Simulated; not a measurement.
**Sensitivity of the G0W0 gap of MgAl2C2 (P-3m1)**

A base run on MgAl2C2 (P-3m1), then changed inputs.

Program: an electronic-structure code. Level of theory: G0W0 on r2SCAN, plane waves, PAW. Results are calculated unless marked as measured.

## Step 1: Set-up

The structure is trigonal, space group P-3m1 (No. 164). Conventional cell: a = 3.377 Å, b = 3.377 Å, c = 5.817 Å, α = 90.00°, β = 90.00°, γ = 120.00°. Nearest to Mg lie 6 C at 2.51 Å. Nearest to Al lie 4 C at 2.00 to 2.20 Å. C has 4 Al at 2.00 to 2.20 Å and 3 Mg at 2.51 Å nearest. Farther neighbours are not listed.

Geometry: measured cell, ions relaxed with r2SCAN. The runs that relaxed it are not among those shown. The default PAW set here is soft_2. Its files were made with PBE.

## Step 2: The base run: 6×6×4 mesh, 60 empty bands, screening to 60 eV

Now the one-shot GW correction: screening in the RPA, then the self-energy of the levels asked for.

File input.yaml:

```yaml
crystal:
  lattice:
    - [3.377, 0.0, 0.0]
    - [-1.6885, 2.9245677886, 0.0]
    - [0.0, 0.0, 5.817]
  atoms:
    - { symbol: Mg, position: [0.0, 0.0, 0.0] }
    - { symbol: Al, position: [0.3333333333, 0.6666666667, 0.3506950892] }
    - { symbol: Al, position: [0.6666666667, 0.3333333333, 0.6493049108] }
    - { symbol: C, position: [0.3333333333, 0.6666666667, 0.7289915423] }
    - { symbol: C, position: [0.6666666667, 0.3333333333, 0.2710084577] }
kpoints:
  mp_grid: { grid: [6, 6, 4] }
hamiltonian:
  xc: r2scan
scf:
  occupations: { method: fixed }
gw:
  n_empty_bands: 60
  ecut_chi: 60
  qp_bands: [v2, c2]
  qp_kpoints: band_edges
  screening: { model: contour_deformation }
```

On the command line:

```console
dft run input.yaml --threads 2 --pin off --max-ram 92160MiB --backend cuda --events-out ev --progress --plain --runs-dir out --devices 1 --max-vram 13GiB  # rebuilt from the run's record
```

Numbers of over 12 decimals in the logs are rounded to 6 here.

What it wrote:

```text
GPUs: using 1 of 1 available (devices: 1).
Engine: dft, x86_64-unknown-linux-gnu
Pseudopotentials: kind: paw
Pseudopotential: Mg, paw, valence charge 10, recommended cutoff 500 eV (meta_gga), Mg.paw
Pseudopotential: Al, paw, valence charge 3, recommended cutoff 500 eV (meta_gga), Al.paw
Pseudopotential: C, paw, valence charge 4, recommended cutoff 500 eV (meta_gga), C.paw
Functional definition: r2SCAN
  parameter k0 = 0.174
  parameter k1 = 0.065
  parameter a1 = 4.9479
  exchange = r2scan_x(k0 = k0, k1 = k1, a1 = a1)
  correlation = r2scan_c
device memory: the entry about to start is reckoned to put 0.8 GiB on a device that reports 53.6 GiB free (of which the cap on the GPU budget leaves the run 13.0 GiB)
GPU FFT provider: cuFFT
GPU libraries: cuBLAS 13.8.2, cuFFT 12.4.0, cuSOLVER 12.3.4
Crystal: 5 atoms, lattice volume = 57.450 Å³
Basis set: ecut = 500 eV, 1485 PW (Γ), exchange–correlation on 100×100×180 points (64 copies of the dense FFT grid, shifted against one another)
Bands: 17, of which v1, the nominal top of the filled ones, is band 12 counted from 1 (11 counted from 0)
Symmetry: 12 space group operations
Space group: P-3m1 (ITA 164), of the structure as read, at distance tolerance 3.9e-5 Å
k-points: 24 of 144
Non-local potential: Mg, projectors of the file, l = 0: 3, l = 1: 2, l = 2: 1
Non-local potential: Al, projectors of the file, l = 0: 2, l = 1: 2, l = 2: 1
Non-local potential: C, projectors of the file, l = 0: 2, l = 1: 2, l = 2: 1
PAW form: soft (Blöchl's): semilocal exchange-correlation on the pseudo side does not see the compensation charge
PAW frozen core: Mg, regenerated for the run's functional (the file was generated under x = pbe(κ = 0.804, μ = 0.219515), c = pbe(β = 0.066725))
PAW frozen core: Al, regenerated for the run's functional (the file was generated under x = pbe(κ = 0.804, μ = 0.219515), c = pbe(β = 0.066725))
PAW frozen core: C, regenerated for the run's functional (the file was generated under x = pbe(κ = 0.804, μ = 0.219515), c = pbe(β = 0.066725))
PAW one-centre angular grid: Mg, 302 points (default); XC on 224 Gauss nodes
PAW one-centre angular grid: Al, 302 points (default); XC on 160 Gauss nodes
PAW one-centre angular grid: C, 302 points (default); XC on 239 of its mesh's 2573 points in the sphere
Initial density: superposition of atomic densities (neutral atoms: chi_scale 0, normalization atom), corrected by the library's trained network
Initial wavefunctions: pseudopotential atomic-orbital guess
GPU buffer pool allocated for 28125 grid points (all kernels)
GPU transforms: local potential and band sums: pruned to the plane-wave sphere, on 25×25×45
Functional: x = r2scan, c = r2scan; τ floored in thin density (d = 2e-4 eV/Å³)
[...]
E_nonlocal   = 166.553232
  E_hartree    = 677.401025
  E_xc         = -199.436247
  E_vxc        = -237.562256  (∫ρ·V_xc dr)
  E_paw        = -1444.037497  (= ΣΔE_a)
  E_vpaw       = -63.166493  (= ΣTr[D̂ρ^β])
  E_aug_tail   = 0.000005  (compensation charges beyond the density's cutoff)
  E_vtau       = 12.045254  (kinetic-family band-sum trace: ∫τ·v_τ [+ j·A + Jᵃ·Aᵃ] dr)
  E_ewald      = -1183.281656
  E_core_change = -0.195972  (= ΣΔE_core)
  E_smearing   = -0.000000  (= −TS)
  E_closure    = 0.000000  (closes the sum)
  Σ components = -3511.504791   (vs F -3511.504791, Δ=0.00e0)
--- Band table (eV; the first three rows and the last of 24) ---
  k-point 0: bands = [... 8 lower, 7.3715, 8.2517, 8.2948, 8.2948, 12.2765, 13.6494, 15.7776, 15.7776, ... 1 higher]
  k-point 1: bands = [... 8 lower, 7.4460, 7.4460, 8.2013, 8.2013, 13.0147, 14.0716, 15.6954, 15.6954, ... 1 higher]
  k-point 2: bands = [... 8 lower, 7.5450, 7.5450, 8.0832, 8.0832, 13.4749, 14.5031, 15.6749, 15.6749, ... 1 higher]
  k-point 23: bands = [... 8 lower, 3.1673, 4.3386, 7.3340, 7.3340, 12.4478, 12.4478, 13.2925, 15.4634, ... 1 higher]
--- G₀W₀: contour deformation, 6 samples at zero and on the imaginary axis and 2 off it, 144 q-points, 60 empty bands' worth ---
  eigenvalues of the whole cell's RPA ε∞ on this k-mesh (on a slab, of 1 + 4πα/V) = 6.6163, 6.6163, 7.2205; static W/v taken at q = 0 is 0.147661
  gw.qp_kpoints: band_edges: 14 of 24 stored k-points solved, in 1 pass; an edge of the gap read off the rows below is read off those points alone
    valence top: of the k-points left out ik 4 came nearest to being solved in a further pass, in band 12 (counted from 1, as in the quasiparticle table): it holds the edge there only if its correction is more favourable than any solved in that band by at least 0.492 eV; those differ by 0.302 eV
    conduction bottom: of the k-points left out ik 9 came nearest to being solved in a further pass, in band 13 (counted from 1, as in the quasiparticle table): it holds the edge there only if its correction is more favourable than any solved in that band by at least 0.982 eV; those differ by 0.347 eV
    ik  band        ε_KS         Σx   Σc(E_QP)       V_xc       Z   E_QP_lin       E_QP  E_QP is
     0    11      8.2948   -17.4353     2.5052   -15.0235  0.7832     8.3882     8.3883  root
     0    12      8.2948   -17.4353     2.5052   -15.0235  0.7832     8.3882     8.3883  root
     0    13     12.2765    -9.1659    -3.8420   -13.5789  0.7958    12.8506    12.8475  root
     0    14     13.6494    -8.1820    -4.1363   -12.8646  0.7937    14.1988    14.1957  root
     1    11      8.2013   -17.4061     2.5338   -14.9526  0.7826     8.2815     8.2816  root
     1    12      8.2013   -17.4061     2.5338   -14.9526  0.7826     8.2815     8.2816  root
     1    13     13.0147    -8.7177    -4.0366   -13.3110  0.7940    13.5747    13.5714  root
     1    14     14.0716    -8.5644    -4.2576   -13.4483  0.7872    14.7027    14.6979  root
[...]
23    11      7.3340   -16.6143     2.4126   -14.1857  0.7792     7.3180     7.3180  root
    23    12      7.3340   -16.6143     2.4126   -14.1857  0.7792     7.3180     7.3180  root
    23    13     12.4478    -6.7506    -3.8484   -10.9702  0.8047    12.8204    12.8190  root
    23    14     12.4478    -6.7506    -3.8484   -10.9702  0.8047    12.8204    12.8190  root
[key lines of the parts left out:]
SCF converged after 7 iterations
Free energy (F): -3511.504791 eV
Fermi energy:    8.469828 eV
```

Run time: 12 s. Hardware: 1 × NVIDIA H100 80GB HBM3 (shared by 6 runs) with 2 threads of AMD EPYC 7R13 (Zen 3), shared host; peak memory 1.1 GiB; 11 s of CPU time.

In the SCF lines HF is the Harris–Foulkes energy and dr2 the Hartree energy of the density residual, in eV; the loop may stop once dr2 is under the threshold and the program's other checks hold. Hψ counts applications of the Hamiltonian.

Numbers from this step:

```yaml
bands_summed: 72
rpa_eps_infinity_on_this_mesh_eigenvalues: 6.616, 6.616, 7.220
plane_waves_in_the_screening_matrix: 67
q_points_in_the_mesh: 144
g0w0_gap_on_the_mesh: 2.469 eV
k_of_the_valence_top: 0, 0.1667, 0
k_of_the_conduction_bottom: 0, -0.5, 0.25
starting_gap_on_the_mesh: 2.251 eV
z_at_the_valence_top: 0.7862
z_at_the_conduction_bottom: 0.8119
least_direct_g0w0_gap_on_the_computed_points: 3.786 eV
```

The gap on the mesh goes from 2.25 eV to 2.47 eV, a correction of +0.22 eV. Between the two edge states, bare exchange in place of the xc potential would open the gap by 5.77 eV, and correlation takes back 5.56 eV.

## Step 3: Variant: no symmetry

Edit input.yaml of step 2 so:

```diff
@@ -11,4 +11,5 @@
     - { symbol: C, position: [0.6666666667, 0.3333333333, 0.2710084577] }
+  symmetry: { detect: false }
 kpoints:
-  mp_grid: { grid: [6, 6, 4] }
+  mp_grid: { grid: [6, 6, 2] }
 hamiltonian:
```

What it wrote:

```text
GPUs: using 1 of 1 available (devices: 1).
[...]
GPU FFT provider: cuFFT
GPU libraries: cuBLAS 13.8.2, cuFFT 12.4.0, cuSOLVER 12.3.4
Crystal: 5 atoms, lattice volume = 57.450 Å³
Basis set: ecut = 500 eV, 1485 PW (Γ), exchange–correlation on 100×100×180 points (64 copies of the dense FFT grid, shifted against one another)
Bands: 17, of which v1, the nominal top of the filled ones, is band 12 counted from 1 (11 counted from 0)
Symmetry: 1 space group operations
k-points: 40 of 72 (time reversal used)
[...]
GPU buffer pool allocated for 28125 grid points (all kernels)
[...]
SCF iter   1: F=—  HF=-3511.374539 eV  |F-HF|=—  |Δ(HF+E_count)|=         —  Δρ=6.82e-3  dr2=1.71e-2  dr2_τ=2.75e-1  ethr=1.77e-3  ⟨swp⟩=4.0  Hψ=3161  notcnv=0  defer=116
[...]
SCF iter   7: F=-3511.510941 eV  HF=-3511.510941 eV  |F-HF|=8.85e-9  |Δ(HF+E_count)|=   4.13e-7  Δρ=9.01e-6  dr2=6.02e-8  dr2_τ=3.22e-9  ethr=4.17e-10  ⟨swp⟩=7.9  Hψ=3053  notcnv=0
SCF 1 converged in 7 iterations: F = -3511.510941 eV  dr2 = 6.02e-8
[...]
NSCF: frozen V_eff on 40 k-points, pencils in batches of 32, up to order 68
[...]
NSCF: frozen V_eff on 40 k-points
G₀W₀ screening: q 1/40
[... further progress lines ...]
SCF converged after 7 iterations
Free energy (F): -3511.510941 eV
[...]
Internal energy: -3511.510941 eV  (E = F + TS)
E sigma→0 (E₀):  -3511.510941 eV
Fermi energy:    8.467718 eV
[...]
--- Band table (eV; the first three rows and the last of 40) ---
  k-point 0: bands = [... 8 lower, 7.3694, 8.2499, 8.2924, 8.2924, 12.2745, 13.6476, 15.7770, 15.7770, ... 1 higher]
  k-point 1: bands = [... 8 lower, 7.5429, 7.5429, 8.0809, 8.0809, 13.4735, 14.5017, 15.6743, 15.6743, ... 1 higher]
  k-point 2: bands = [... 8 lower, 6.8188, 6.8558, 8.0970, 8.4677, 13.1056, 13.5169, 14.9580, 16.2319, ... 1 higher]
  k-point 39: bands = [... 8 lower, 6.0512, 6.5025, 6.9086, 7.0587, 10.7437, 12.5763, 13.1543, 13.8114, ... 1 higher]
[...]
0    11      8.2924   -17.4267     2.4972   -15.0233  0.7834     8.3862     8.3863  root
     0    12      8.2924   -17.4267     2.4972   -15.0233  0.7834     8.3862     8.3863  root
     0    13     12.2745    -9.0690    -3.9309   -13.5799  0.7945    12.8577    12.8545  root
     0    14     13.6476    -8.1988    -4.1230   -12.8647  0.7935    14.1932    14.1905  root
     1    11      8.0809   -17.3393     2.5602   -14.8418  0.7822     8.1436     8.1437  root
     1    12      8.0809   -17.3393     2.5602   -14.8418  0.7822     8.1436     8.1437  root
     1    13     13.4735    -8.1584    -4.1923   -12.8675  0.7930    13.9934    13.9903  root
     1    14     14.5017    -8.1832    -4.3266   -13.0772  0.7934    15.0729    15.0691  root
[...]
39    11      6.9086   -16.1418     2.4733   -13.5556  0.7772     6.7956     6.7958  root
    39    12      7.0587   -17.3999     2.7838   -14.5571  0.7762     6.9997     6.9998  root
    39    13     10.7437    -6.9523    -3.4946   -10.7753  0.8091    11.0728    11.0720  root
    39    14     12.5763    -6.2385    -3.8760   -10.4527  0.8055    12.9157    12.9146  root
```

Run time: 11 s. Hardware: 1 × NVIDIA H100 80GB HBM3 (shared by 6 runs) with 2 threads; peak memory 1.2 GiB.

The G0W0 gap on the mesh is 2.538 eV.

Against the base:

```tsv
setting	base	variant
mesh	6×6×4	6×6×2
symmetry detection	-	false
```

```tsv
quantity	variant	base
starting gap on the mesh	2.276	2.251
G0W0 gap on the mesh	2.538	2.469
least direct G0W0 gap on the computed points	3.817	3.786
Z at the valence top	0.785	0.786
Z at the conduction bottom	0.809	0.812
```

## Step 4: Results

```
base        : 2.47 eV, 12 s
no symmetry : 2.54 eV, 11 s
```

**Reading.** No symmetry: the gap moves by +0.07 eV. The variant differs from the base in mesh and symmetry detection together, so the change can't be laid to one of them. Symmetry itself changes the cost, not the physics. All runs here use a coarse mesh and modest cutoffs; they test settings and are not final values.

[Paths, hosts, dates, memory and timing lines, banners, echoed tables and standing remarks are left out of the program output.]

[Logs are printed without paths, hosts, clocks, repeated set-up lines and the standing remarks that a program may print on its own settings, such as how far it seeks lower states.]

[Runs of the session that timed out or met a known fault of the program may be left out.]

[Cells called generated may have been cut or substituted from an entry of the Crystallography Open Database or the Materials Project.]

[Hosts, paths, dates, database ids (printed as entryN), source tags and the programs' standing remarks are cut or masked in the printed files.]
